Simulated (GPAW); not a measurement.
The P K edge of atom 2 in SnP (I4mm), with 1 Sn at 2.55 Å and 4 Sn at 2.74 Å (distorted square pyramidal, site symmetry 4mm), was computed in 2 ways: excited-electron core hole (neutral cell) and no core hole. Program and functional: GPAW, LDA, Gaussian full width 0.9 eV up to 4 eV, rising linearly to 3.5 eV at 25 eV; cells of 2 and 8 atoms (the run without a hole in the smaller).

Each run is counted from its own lowest empty level or Fermi level and scaled to a mean of 1 over its first 20 eV.

```tsv
E (eV)	run 1	run 2
-2.0	0.00	0.00
-1.0	0.00	0.01
0.0	0.42	0.46
1.0	1.16	0.66
2.0	0.64	1.73
3.0	1.47	2.07
4.0	1.82	2.37
5.0	1.99	1.54
6.0	1.71	1.25
7.0	1.36	0.93
8.0	1.11	0.55
9.0	0.69	0.43
10.0	0.55	0.49
11.0	0.60	0.70
12.0	0.73	0.85
13.0	0.81	0.85
14.0	0.80	0.81
15.0	0.78	0.87
16.0	0.81	0.86
17.0	0.79	0.79
18.0	0.76	0.78
19.0	0.73	0.79
20.0	0.71	0.81
21.0	0.72	0.86
22.0	0.77	0.91
23.0	0.84	0.99
24.0	0.93	1.07
25.0	1.01	1.11
26.0	1.03	1.05
27.0	0.98	0.94
28.0	0.89	0.86
29.0	0.82	0.85
30.0	0.83	0.91
```

Question: Which run is which?

Run 1: no core hole (area from −2 to 6 eV 8.4, main maxima 0.8 eV (1.20), 4.6 eV (2.07) and 13.3 eV (0.82)). Run 2: excited-electron core hole (neutral cell) (area from −2 to 6 eV 9.4, main maxima 3.8 eV (2.43), 12.4 eV (0.87) and 15.4 eV (0.89)). With each curve scaled to its own mean, the area from −2 to 6 eV with the hole is 9.4 against 8.4, and the centre of weight from −1 to 20 eV moves by -0.1 eV (first and strongest maxima below 20 eV: 0.8 eV (1.20), 4.6 eV (2.07) and 13.3 eV (0.82) without the hole, 3.8 eV (2.43), 12.4 eV (0.87) and 15.4 eV (0.89) with it); the shape changes all the same, by 34 % r.m.s.

Measured cost of the runs behind these results (GPAW, LDA, SnP, cutoff 430 eV), all on 4 MPI ranks of Intel Xeon Platinum 8488C (Sapphire Rapids), shared host:

| run | atoms | k-mesh | spectrum's k-mesh | empty bands | core hole | wall time |
| --- | --- | --- | --- | --- | --- | --- |
| SCF | 2 | 9×9×9 | – | – | – | 6.1 s |
| core-level spectrum | 2 | 12×12×12 | 11×11×11 | 29 | – | 45 s |
| core-level spectrum | 8 | 5×5×5 | 6×6×6 | 107 | XCH | 92 s |

[Banner, clock and machine lines of the logs are left out without a mark of their own.]

[Logs are printed without paths, hosts, clocks, repeated set-up lines and the standing remarks that a program may print on its own settings, such as how far it seeks lower states.]

[Hosts, paths, dates, database ids (printed as entryN), source tags and the programs' standing remarks are cut or masked in the printed files.]

[Lists of maxima count a maximum above −3 eV only where it reaches 4 % of the highest in the window and stands out from its surroundings by 2 % of it (1.5 % where it reaches 55 %); shoulders and weaker maxima are passed over, and of the rest the first, up to two pre-edge ones and the few strongest are named.]
